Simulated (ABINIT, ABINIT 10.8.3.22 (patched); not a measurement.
# RbH (Fm-3m): RPA correlation energy against the basis

Wanted: RPA correlation energy of RbH (Fm-3m), with cost.

Method: LDA and many-body steps on it, plane waves, in ABINIT 10.8.3.22 (patched build).

The database entry behind the starting cell differs from later determinations by our own check (0.1 to 0.3 % short, probably kX units), so it need not match the best structure at ambient conditions.

**1. Starting point**

It takes space group Fm-3m (No. 225, cubic). Conventional cell: a = 6.037 Å, b = 6.037 Å, c = 6.037 Å, α = 90.00°, β = 90.00°, γ = 90.00°. Rb has 6 H at 3.02 Å nearest. Nearest to H lie 6 Rb at 3.02 Å. Farther neighbours are not listed.

As a file:

```cif
data_structure
_symmetry_space_group_name_H-M 'Fm-3m'
_symmetry_Int_Tables_number 225
_cell_length_a 6.0370
_cell_length_b 6.0370
_cell_length_c 6.0370
_cell_angle_alpha 90.000
_cell_angle_beta 90.000
_cell_angle_gamma 90.000
_cell_volume 220.02
loop_
_atom_site_label
_atom_site_type_symbol
_atom_site_symmetry_multiplicity
_atom_site_Wyckoff_symbol
_atom_site_fract_x
_atom_site_fract_y
_atom_site_fract_z
_atom_site_occupancy
Rb1 Rb 4 a 0.00000 0.00000 0.00000 1
H1 H 4 b 0.50000 0.00000 0.00000 1
```

The cell and positions come from the Crystallography Open Database and are kept as given unless a step says otherwise.

**2. Empty states on the mesh, 4×4×4 mesh, 256 bands**

This step: ABINIT 10.8.3.22 (patched build); DFT, LDA, plane waves, norm-conserving pseudopotentials.

The sums over transitions need many empty states on a uniform mesh; this step solves for them.

The input, run.abi:

```
acell 3*1.0 Angstrom
rprim 
  0.000000000000 3.018500000000 3.018500000000
  3.018500000000 0.000000000000 3.018500000000
  3.018500000000 3.018500000000 0.000000000000
ntypat 2
znucl 37 1
natom 2
typat 1 2
xred 
  0.000000000000 0.000000000000 0.000000000000
  0.500000000000 0.500000000000 0.500000000000
pp_dirpath "pseudos"
pseudos "Rb.upf, H.upf"
ecut 31
ngkpt 4 4 4
nshiftk 1
shiftk 0 0 0
kptopt 1
chksymbreak 0
iscf -2
irdden 1
istwfk *1
nband 256
nbdbuf 22
tolwfr 1e-09
nstep 60
prtvol 0
indata_prefix "in"
outdata_prefix "out"
tmpdata_prefix "tmp"
```

On the command line:

```bash
$ abinit run.abi > log
```

Numbers of over 12 decimals in the logs are rounded to 6 here.

The program printed:

```text
.Version 10.8.3.22 of ABINIT. v10.8.2 released Aug 2026.

 Symmetries : space group Fm -3 m (#225); Bravais cF (face-center cubic)
[... echo of the input left out ...]
== DATASET  1 ==================================================================
-   mpi_nproc: 1, omp_nthreads: -1 (-1 if OMP is not activated)

--- !DatasetInfo
iteration_state: {dtset: 1, }
dimensions: {natom: 2, nkpt: 8, mband: 256, nsppol: 1, nspinor: 1, nspden: 1, mpw: 3119, }
cutoff_energies: {ecut:  31.0, pawecutdg:  -1.0, }
electrons: {nelect:   1.00000000E+01, charge:   0.00000000E+00, occopt:   1.00000000E+00, tsmear:   1.00000000E-02, }

 Real(R)+Recip(G) space primitive vectors, cartesian coordinates (Bohr,Bohr^-1):
 R(1)=  0.0000000  5.7041383  5.7041383  G(1)= -0.0876557  0.0876557  0.0876557
 R(2)=  5.7041383  0.0000000  5.7041383  G(2)=  0.0876557 -0.0876557  0.0876557
 R(3)=  5.7041383  5.7041383  0.0000000  G(3)=  0.0876557  0.0876557 -0.0876557
 Unit cell volume ucvol=  3.7119331E+02 bohr^3
 Angles (23,13,12)=  6.00000000E+01  6.00000000E+01  6.00000000E+01 degrees

 getcut: wavevector=  0.0000  0.0000  0.0000  ngfft=  45  45  45
         ecut(hartree)=     31.000   => boxcut(ratio)=   2.17621

--- Pseudopotential description ------------------------------------------------
- Rb Generated using ONCVPSP code by D. R. Hamann
- 37.00000   9.00000  180309                  znucl, zion, pspdat
12 -1012 2 -1 2226                            pspcod,pspxc,lmax,lloc,mmax
     nproj     2     2     2
  pspatm : epsatm=   34.43095479
         --- l  ekb(1:nproj) -->
             0    9.016699   -0.508289
             1    3.217695   -0.387021
             2    1.152608   -1.054299
 pspatm: atomic psp has been read  and splines computed

- H Generated using ONCVPSP code by D. R. Hamann
-  1.00000   1.00000  180309                  znucl, zion, pspdat
12 -1012 1 -1 1180                            pspcod,pspxc,lmax,lloc,mmax
     nproj     2     1     0
  pspatm : epsatm=    0.35439867
         --- l  ekb(1:nproj) -->
[...]
1   -0.275071
 pspatm: atomic psp has been read  and splines computed

--------------------------------------------------------------------------------

================================================================================
 prteigrs : about to open file out_EIG
 Non-SCF case, kpt    1 (  0.00000  0.00000  0.00000), residuals and eigenvalues=
  4.84E-10  1.07E-10  1.99E-10  5.87E-10  3.38E-11  4.92E-11  3.42E-11  6.79E-11
  6.31E-11  6.51E-11  8.76E-10  3.79E-10  2.15E-11  2.48E-11  6.92E-10  5.22E-11
  9.41E-11  2.18E-10  9.36E-11  1.39E-10  6.92E-10  9.43E-11  1.00E-09  1.56E-10
[...]
-9.8069E-01 -3.8849E-01 -3.8849E-01 -3.8849E-01 -9.3776E-02  2.2017E-01
  2.2210E-01  2.2210E-01  2.2210E-01  2.9067E-01  2.9067E-01  3.6560E-01
  3.9415E-01  3.9415E-01  3.9415E-01  6.9404E-01  6.9404E-01  6.9404E-01
[...]
5.1952E+00  5.2248E+00  5.2734E+00  5.2739E+00  5.2762E+00  5.2763E+00
  5.2767E+00  5.2852E+00  5.2856E+00  5.2861E+00  5.2911E+00  5.2912E+00
  5.2930E+00  5.2966E+00  5.2966E+00  5.2967E+00
 prteigrs : prtvol=0 or 1, do not print more k-points.

--- !ResultsGS
iteration_state: {dtset: 1, }
comment   : Summary of ground state results
lattice_vectors:
- [  0.0000000,   5.7041383,   5.7041383, ]
- [  5.7041383,   0.0000000,   5.7041383, ]
- [  5.7041383,   5.7041383,   0.0000000, ]
lattice_lengths: [   8.06687,    8.06687,    8.06687, ]
lattice_angles: [ 60.000,  60.000,  60.000, ] # degrees, (23, 13, 12)
lattice_volume:   3.7119331E+02
convergence: {deltae:  0.000E+00, res2:  0.000E+00, residm:  9.998E-10, diffor:  0.000E+00, }
etotal    :  -2.76958452E+01
entropy   :   0.00000000E+00
fermie    :  -2.02276083E-02
cartesian_stress_tensor: null
pressure_GPa: null
xred      :
- [  0.0000E+00,   0.0000E+00,   0.0000E+00, Rb]
- [  5.0000E-01,   5.0000E-01,   5.0000E-01,  H]
cartesian_forces: null
force_length_stats: {min: null, max: null, mean: null, }

 Integrated electronic density in atomic spheres:
 ------------------------------------------------
 Atom  Sphere_radius  Integrated_density
[...]
================================================================================

 ----iterations are completed or convergence reached----

 Mean square residual over all n,k,spin=   35.498E-11; max=  99.978E-11
 reduced coordinates (array xred) for    2 atoms
       0.000000000000      0.000000000000      0.000000000000
       0.500000000000      0.500000000000      0.500000000000

 cartesian coordinates (angstrom) at end:
    1      0.000000     0.000000     0.000000
    2      3.018500     3.018500     3.018500
 length scales=  1.889726125908  1.889726125908  1.889726125908 bohr
              =  1.000000000000  1.000000000000  1.000000000000 angstroms
 prteigrs : about to open file out_EIG
 Eigenvalues (hartree) for nkpt=   8  k points:
 kpt#   1, nband=256, wtk=  0.01563, kpt=  0.0000  0.0000  0.0000 (reduced coord)
[...]
5.19524    5.22479    5.27339    5.27392    5.27616    5.27634    5.27668    5.28518
   5.28556    5.28615    5.29112    5.29122    5.29298    5.29661    5.29663    5.29665
 prteigrs : prtvol=0 or 1, do not print more k-points.

== END DATASET(S) ==============================================================
================================================================================

 -outvars: echo values of variables after computation  --------
            nband         256
             nkpt           8
          spgroup         225
 [... the other variables as echoed above ...]

 Calculation completed.
```

Run time: 11 min. Hardware: 1 MPI rank of Arm Neoverse N1, shared host; peak memory 0.16 GiB.

Numbers from this step:

| Property | Result |
| --- | --- |
| gap | 2.536 eV |
| k of the valence top | 0.5, 0, 0 |
| k of the conduction bottom | 0.5, 0, 0 |
| least direct gap | 2.536 eV |
| k points computed | 8 |
| lowest point of the top converged band, above the valence top | 141.3778 eV |

On this mesh the gap is 2.536 eV.

The density comes from a self-consistent run that is not shown.

**3. RPA energy: 4×4×4 mesh, 42 bands, screening to 54.4 eV**

The RPA dielectric matrix is built and inverted for each q.

This step: RPA screening on LDA, plane waves, norm-conserving pseudopotentials.

Edit run.abi of step 2 so:

```diff
@@ -20,10 +20,15 @@
 chksymbreak 0
-iscf -2
-irdden 1
 istwfk *1
-nband 256
-nbdbuf 22
-tolwfr 1e-09
-nstep 60
-prtvol 0
+occopt 1
+irdwfk 1
+optdriver 3
+nband 42
+ecuteps 2
+inclvkb 2
+awtr 1
+symchi 1
+gwcalctyp 1
+nfreqre 0
+nfreqim 8
+gwrpacorr 1
 indata_prefix "in"
```

On the command line:

```bash
$ abinit run.abi > log
```

The program printed:

```text
.Version 10.8.3.22 of ABINIT. v10.8.2 released Aug 2026.

 Symmetries : space group Fm -3 m (#225); Bravais cF (face-center cubic)
[... echo of the input left out ...]
== DATASET  1 ==================================================================
-   mpi_nproc: 1, omp_nthreads: -1 (-1 if OMP is not activated)

--- !DatasetInfo
iteration_state: {dtset: 1, }
dimensions: {natom: 2, nkpt: 8, mband: 42, nsppol: 1, nspinor: 1, nspden: 1, mpw: 3119, }
cutoff_energies: {ecut:  31.0, pawecutdg:  -1.0, }
electrons: {nelect:   1.00000000E+01, charge:   0.00000000E+00, occopt:   1.00000000E+00, tsmear:   1.00000000E-02, }

 SCREENING: Calculation of the susceptibility and dielectric matrices

 Based on a program developped by R.W. Godby, V. Olevano, G. Onida, and L. Reining.
 Incorporated in ABINIT by V. Olevano, G.-M. Rignanese, and M. Torrent.
.Using double precision arithmetic ; gwpc =  8

[... cell and pseudopotentials left out ...]
--------------------------------------------------------------------------------

 ==== K-mesh for the wavefunctions ====
 Number of points in the irreducible wedge :     8
[... list of points left out ...]
 Together with 48 symmetry operations and time-reversal symmetry
 yields    64 points in the full Brillouin Zone.

 ==== Q-mesh for the screening function ====
 Number of points in the irreducible wedge :     8
[... list of points left out ...]
 Together with 48 symmetry operations and time-reversal symmetry
 yields    64 points in the full Brillouin Zone.

 setmesh: FFT mesh size selected  =    25x   25x   25
          total number of points  =        15625

 vcoul_init : cutoff-mode = AUXILIARY_FUNCTION
 q-points for optical limit:   1
     1)      0.000010    0.000020    0.000030

- screening: taking advantage of time-reversal symmetry
- Maximum band index for partially occupied states nbvw = 5
- Remaining bands to be divided among processors   nbcw = 37
- Number of bands treated by each node ~37

 Number of electrons calculated from density =   10.0000; Expected =   10.0000
 average of density, n =  0.026940
 r_s =    2.0694
 omega_plasma =   15.8327 [eV]

 calculating chi0 at frequencies [eV] :
  1    0.000000E+00    0.000000E+00
  2    0.000000E+00    1.343289E+03
  3    0.000000E+00    2.404413E+02
[...]
8    0.000000E+00    3.079585E+00
  9    0.000000E+00    5.512287E-01

--------------------------------------------------------------------------------
  q-point number  1        q = ( 0.000000, 0.000000, 0.000000) [r.l.u.]
--------------------------------------------------------------------------------
[... chi0 elements left out ...]
  [... further frequencies ...]

 For q-point:  0.000010 0.000020 0.000030
  dielectric constant =   2.9010
  dielectric constant without local fields =   3.3176

  Average fulfillment of the sum rule on Im[epsilon] for q-point    1 :     70.90  [%]
[... wings left out ...]
  q-point number  2        q = ( 0.250000, 0.000000, 0.000000) [r.l.u.]
--------------------------------------------------------------------------------
[... chi0 elements left out ...]
  [... further frequencies ...]

  Average fulfillment of the sum rule on Im[epsilon] for q-point    2 :     87.68  [%]

 [... 6 further q-points ...]
```

The job ended after 21 s (1 MPI rank; peak memory 0.17 GiB).

This step gave:

| Property | Result |
| --- | --- |
| ε∞ with local fields, on this mesh, along the program's q direction | 2.901 |
| the same without local fields | 3.318 |
| plasma frequency | 15.83 eV |
| plane waves in the screening matrix | 59 |
| RPA correlation energy | -6.236 eV |

Local fields lower ε∞ by 13 %.

**4. RPA energy: 4×4×4 mesh, 86 bands, screening to 89.8 eV**

Edit run.abi of step 3 so:

```diff
@@ -24,4 +24,4 @@
 optdriver 3
-nband 42
-ecuteps 2
+nband 86
+ecuteps 3.3
 inclvkb 2
```

On the command line:

```bash
$ abinit run.abi > log
```

The program printed:

```text
.Version 10.8.3.22 of ABINIT. v10.8.2 released Aug 2026.

 Symmetries : space group Fm -3 m (#225); Bravais cF (face-center cubic)
[... echo of the input left out ...]
== DATASET  1 ==================================================================
-   mpi_nproc: 1, omp_nthreads: -1 (-1 if OMP is not activated)

--- !DatasetInfo
iteration_state: {dtset: 1, }
dimensions: {natom: 2, nkpt: 8, mband: 86, nsppol: 1, nspinor: 1, nspden: 1, mpw: 3119, }
cutoff_energies: {ecut:  31.0, pawecutdg:  -1.0, }
electrons: {nelect:   1.00000000E+01, charge:   0.00000000E+00, occopt:   1.00000000E+00, tsmear:   1.00000000E-02, }

 SCREENING: Calculation of the susceptibility and dielectric matrices

 Based on a program developped by R.W. Godby, V. Olevano, G. Onida, and L. Reining.
 Incorporated in ABINIT by V. Olevano, G.-M. Rignanese, and M. Torrent.
.Using double precision arithmetic ; gwpc =  8

[... cell and pseudopotentials left out ...]
--------------------------------------------------------------------------------

 ==== K-mesh for the wavefunctions ====
 Number of points in the irreducible wedge :     8
[...]
- Number of bands treated by each node ~81

 Number of electrons calculated from density =   10.0000; Expected =   10.0000
 average of density, n =  0.026940
 r_s =    2.0694
 omega_plasma =   15.8327 [eV]

 calculating chi0 at frequencies [eV] :
  1    0.000000E+00    0.000000E+00
  2    0.000000E+00    1.343289E+03
  3    0.000000E+00    2.404413E+02
[...]
8    0.000000E+00    3.079585E+00
  9    0.000000E+00    5.512287E-01

--------------------------------------------------------------------------------
  q-point number  1        q = ( 0.000000, 0.000000, 0.000000) [r.l.u.]
--------------------------------------------------------------------------------
[... chi0 elements left out ...]
  [... further frequencies ...]

 For q-point:  0.000010 0.000020 0.000030
  dielectric constant =   2.9033
  dielectric constant without local fields =   3.3191

  Average fulfillment of the sum rule on Im[epsilon] for q-point    1 :     86.05  [%]
[... wings left out ...]
  q-point number  2        q = ( 0.250000, 0.000000, 0.000000) [r.l.u.]
--------------------------------------------------------------------------------
[... chi0 elements left out ...]
  [... further frequencies ...]

  Average fulfillment of the sum rule on Im[epsilon] for q-point    2 :     93.79  [%]

 [... 6 further q-points ...]
```

Wall time 72 s (1 MPI rank); peak memory 0.31 GiB.

Numbers from this step:

```
ε∞ with local fields, on this mesh, along the program's q direction : 2.903
the same without local fields                                       : 3.319
plasma frequency                                                    : 15.83 eV
plane waves in the screening matrix                                 : 113
RPA correlation energy                                              : -8.507 eV
```

**5. RPA energy: 4×4×4 mesh, 154 bands, screening to 136.1 eV**

Edit run.abi of step 4 so:

```diff
@@ -24,4 +24,4 @@
 optdriver 3
-nband 86
-ecuteps 3.3
+nband 154
+ecuteps 5
 inclvkb 2
```

On the command line:

```bash
$ abinit run.abi > log
```

The program printed:

```text
.Version 10.8.3.22 of ABINIT. v10.8.2 released Aug 2026.

 Symmetries : space group Fm -3 m (#225); Bravais cF (face-center cubic)
[... echo of the input left out ...]
== DATASET  1 ==================================================================
-   mpi_nproc: 1, omp_nthreads: -1 (-1 if OMP is not activated)

--- !DatasetInfo
iteration_state: {dtset: 1, }
dimensions: {natom: 2, nkpt: 8, mband: 154, nsppol: 1, nspinor: 1, nspden: 1, mpw: 3119, }
cutoff_energies: {ecut:  31.0, pawecutdg:  -1.0, }
[...]
[... chi0 elements left out ...]
  [... further frequencies ...]

 For q-point:  0.000010 0.000020 0.000030
  dielectric constant =   2.9016
  dielectric constant without local fields =   3.3194

  Average fulfillment of the sum rule on Im[epsilon] for q-point    1 :     93.12  [%]
[... wings left out ...]
  q-point number  2        q = ( 0.250000, 0.000000, 0.000000) [r.l.u.]
--------------------------------------------------------------------------------
[... chi0 elements left out ...]
  [... further frequencies ...]

  Average fulfillment of the sum rule on Im[epsilon] for q-point    2 :     96.83  [%]

 [... 6 further q-points ...]
```

Run time: 3.4 min. Hardware: 1 MPI rank; peak memory 0.64 GiB.

This step gave:

```
ε∞ with local fields, on this mesh, along the program's q direction : 2.902
the same without local fields                                       : 3.319
plasma frequency                                                    : 15.83 eV
plane waves in the screening matrix                                 : 181
RPA correlation energy                                              : -10.11 eV
```

**6. RPA energy: 4×4×4 mesh, 234 bands, screening to 179.6 eV**

Edit run.abi of step 5 so:

```diff
@@ -24,4 +24,4 @@
 optdriver 3
-nband 154
-ecuteps 5
+nband 234
+ecuteps 6.6
 inclvkb 2
```

On the command line:

```bash
$ abinit run.abi > log
```

The program printed:

```text
.Version 10.8.3.22 of ABINIT. v10.8.2 released Aug 2026.

 Symmetries : space group Fm -3 m (#225); Bravais cF (face-center cubic)
[... echo of the input left out ...]
== DATASET  1 ==================================================================
-   mpi_nproc: 1, omp_nthreads: -1 (-1 if OMP is not activated)

--- !DatasetInfo
iteration_state: {dtset: 1, }
dimensions: {natom: 2, nkpt: 8, mband: 234, nsppol: 1, nspinor: 1, nspden: 1, mpw: 3119, }
cutoff_energies: {ecut:  31.0, pawecutdg:  -1.0, }
[...]
[... chi0 elements left out ...]
  [... further frequencies ...]

 For q-point:  0.000010 0.000020 0.000030
  dielectric constant =   2.9006
  dielectric constant without local fields =   3.3195

  Average fulfillment of the sum rule on Im[epsilon] for q-point    1 :     96.10  [%]
[... wings left out ...]
  q-point number  2        q = ( 0.250000, 0.000000, 0.000000) [r.l.u.]
--------------------------------------------------------------------------------
[... chi0 elements left out ...]
  [... further frequencies ...]

  Average fulfillment of the sum rule on Im[epsilon] for q-point    2 :     98.37  [%]

 [... 6 further q-points ...]
```

The job ended after 11 min (1 MPI rank; peak memory 0.95 GiB).

This step gave:

```yaml
eps_infinity_with_local_fields_on_this_mesh_along_the_program_s_q_direction: 2.901
the_same_without_local_fields: 3.320
plasma_frequency: 15.83 eV
plane_waves_in_the_screening_matrix: 307
rpa_correlation_energy: -11.25 eV
```

**7. RPA energy: 4×4×4 mesh, 86 bands, screening to 136.1 eV, 4 frequencies**

Edit run.abi of step 6 so:

```diff
@@ -24,4 +24,4 @@
 optdriver 3
-nband 234
-ecuteps 6.6
+nband 86
+ecuteps 5
 inclvkb 2
@@ -31,3 +31,3 @@
 nfreqre 0
-nfreqim 8
+nfreqim 4
 gwrpacorr 1
```

On the command line:

```bash
$ abinit run.abi > log
```

The program printed:

```text
.Version 10.8.3.22 of ABINIT. v10.8.2 released Aug 2026.

 Symmetries : space group Fm -3 m (#225); Bravais cF (face-center cubic)
[... echo of the input left out ...]
== DATASET  1 ==================================================================
-   mpi_nproc: 1, omp_nthreads: -1 (-1 if OMP is not activated)

--- !DatasetInfo
iteration_state: {dtset: 1, }
dimensions: {natom: 2, nkpt: 8, mband: 86, nsppol: 1, nspinor: 1, nspden: 1, mpw: 3119, }
cutoff_energies: {ecut:  31.0, pawecutdg:  -1.0, }
[...]
[... chi0 elements left out ...]
  [... further frequencies ...]

 For q-point:  0.000010 0.000020 0.000030
  dielectric constant =   2.9014
  dielectric constant without local fields =   3.3191

  Average fulfillment of the sum rule on Im[epsilon] for q-point    1 :     84.80  [%]
[... wings left out ...]
  q-point number  2        q = ( 0.250000, 0.000000, 0.000000) [r.l.u.]
--------------------------------------------------------------------------------
[... chi0 elements left out ...]
  [... further frequencies ...]

  Average fulfillment of the sum rule on Im[epsilon] for q-point    2 :     93.32  [%]

 [... 6 further q-points ...]
```

Elapsed: 1.7 min, on 1 MPI rank; peak memory 0.39 GiB.

This step gave:

```yaml
eps_infinity_with_local_fields_on_this_mesh_along_the_program_s_q_direction: 2.901
the_same_without_local_fields: 3.319
plasma_frequency: 15.83 eV
plane_waves_in_the_screening_matrix: 181
rpa_correlation_energy: -9.124 eV
```

**8. The rungs together**

Times are wall times on 1 MPI rank of Arm Neoverse N1, shared host, good to a factor of about two.

```
bands  cutoff (eV)  plane waves  frequencies  E_c (eV/atom)     time
   42         54.4           59            8         -3.118     21 s
   86         89.8          113            8         -4.254     72 s
  154        136.1          181            8         -5.057  3.4 min
  234        179.6          307            8         -5.625   11 min
   86        136.1          181            4         -4.562  1.7 min
```

**9. Outcome**

| Quantity | Value |
| --- | --- |
| 4×4×4 mesh, 42 bands, screening to 54.4 eV | -3.118 eV/atom |
| 4×4×4 mesh, 86 bands, screening to 89.8 eV | -4.254 eV/atom |
| 4×4×4 mesh, 154 bands, screening to 136.1 eV | -5.057 eV/atom |
| 4×4×4 mesh, 234 bands, screening to 179.6 eV | -5.625 eV/atom |
| limit by the two highest rungs | -6.72 eV/atom |

**Reading.** Rows off the diagonal of bands and cutoff are checks and stay out of the ladder. The energy is still falling: −0.568 eV/atom over the last rung. A line in cutoff^(−3/2) puts the limit near -6.72 eV/atom, 20 % beyond the top rung; the pair below gives -5.98, so the estimate is rough. The value holds the valence electrons of these pseudopotentials alone, on one mesh; differences between structures converge far faster than the total.

[Paths, hosts, dates, memory and timing lines, banners, echoed tables and standing remarks are left out of the program output.]

[Logs are printed without paths, hosts, clocks, repeated set-up lines and the standing remarks that a program may print on its own settings, such as how far it seeks lower states.]

[Runs of the session that timed out or met a known fault of the program may be left out.]

[Hosts, paths, dates, database ids (printed as entryN), source tags and the programs' standing remarks are cut or masked in the printed files.]

[G0W0 gaps are taken among the corrected bands and points alone; a level outside them can change the order at an edge.]

[Where the unnamed code stands beside ABINIT at settings called matched, ABINIT's density can come from a denser mesh and the files from another edition; pairs whose starting gaps differed by over 0.03 eV were left out, so agreement reads better than it is.]
